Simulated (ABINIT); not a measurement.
SiC (P6_3mc), treated twice.

It takes space group P6_3mc (No. 186, hexagonal). Conventional cell: a = 3.077 Å, b = 3.077 Å, c = 15.098 Å, α = 90.00°, β = 90.00°, γ = 120.00°. Si has 4 C at 1.88 to 1.89 Å nearest. Nearest to Si lie 4 C at 1.89 Å. Nearest to C lie 4 Si at 1.88 to 1.89 Å. C has 4 Si at 1.88 to 1.89 Å nearest. Nearest to C lie 4 Si at 1.89 Å. Farther neighbours are not listed.

```xyz
12
Lattice="3.0766 0.0000 0.0000 -1.5383 2.6644 0.0000 0.0000 0.0000 15.0981" Properties=species:S:1:pos:R:3 pbc="T T T"
Si    0.0000    1.7763   12.5765
Si    1.5383    0.8881    5.0275
Si    1.5383    0.8881   10.0629
Si    0.0000    1.7763    2.5138
Si    0.0000    0.0000    7.5450
Si    0.0000    0.0000   15.0940
C     0.0000    0.0000   13.2013
C     0.0000    0.0000    5.6522
C     0.0000    1.7763   10.6894
C     1.5383    0.8881    3.1404
C     1.5383    0.8881    8.1759
C     0.0000    1.7763    0.6269
```

The cell and positions are those that the Materials Project relaxed with its own functionals (PBE, PBE+U or r2SCAN), kept fixed.

The first (ABINIT, G0W0 on PBE, norm-conserving files, 3×3×1 mesh, 213 bands, screening to 130.6 eV, Godby-Needs plasmon pole) moved the gap on the mesh from 2.83 eV to 3.47 eV.

What gap does the second give (ABINIT, evGW on PBE, norm-conserving files, 3×3×1 mesh, 213 bands, screening to 130.6 eV, Godby-Needs plasmon pole, carried to self-consistency)?

3.70 eV, that is +0.23 eV from the first. Updating W too weakens the screening and widens the gap further.

A denser mesh or path gives a starting gap of 2.02 eV: the GW mesh misses a band edge, so its gaps are not the fundamental one.

The 3×3×1 mesh is coarse for this cell, which bears on the long-range parts of exchange and screening.

Wall times in the study that this comes from, which may hold more runs than are used here (ABINIT, PBE, SiC, 12 atoms, cutoff 37 Ha), on shared hosts:

| run | k-mesh | bands | screening cutoff | frequencies | hardware | runs | wall time |
| --- | --- | --- | --- | --- | --- | --- | --- |
| SCF | 6×6×2 | – | – | – | 8 MPI ranks of Arm Neoverse V2 | 1 | 26 s |
| states at fixed density | 3×3×1 | 233 | – | – | 3 MPI ranks × 2 threads of Arm Neoverse V2 | 1 | 61 s |
| screening | 3×3×1 | 213 | 4.8 Ha | plasmon pole | 8 MPI ranks of Arm Neoverse V2 | 1 | 29 s |
| G0W0 self-energy | 3×3×1 | 213 | 4.8 Ha | plasmon pole | 8 MPI ranks of Arm Neoverse V2 | 1 | 11 s |
| screening, one cycle | 3×3×1 | 213 | 4.8 Ha | plasmon pole | 8 MPI ranks of Arm Neoverse V2 | 6 | 9.4 to 24 s each |
| evGW self-energy, one cycle | 3×3×1 | 213 | 4.8 Ha | plasmon pole | 8 MPI ranks of Arm Neoverse V2 | 3 | 90 s each |

Each time is that of one step. Some steps read the files of earlier runs, which need not all be listed here.

[Paths, hosts, dates, memory and timing lines, banners, echoed tables and standing remarks are left out of the program output.]

[Logs are printed without paths, hosts, clocks, repeated set-up lines and the standing remarks that a program may print on its own settings, such as how far it seeks lower states.]

[Runs of the session that timed out or met a known fault of the program may be left out.]

[Hosts, paths, dates, database ids (printed as entryN), source tags and the programs' standing remarks are cut or masked in the printed files.]

[G0W0 gaps are taken among the corrected bands and points alone; a level outside them can change the order at an edge.]

[Where the unnamed code stands beside ABINIT at settings called matched, ABINIT's density can come from a denser mesh and the files from another edition; pairs whose starting gaps differed by over 0.03 eV were left out, so agreement reads better than it is.]
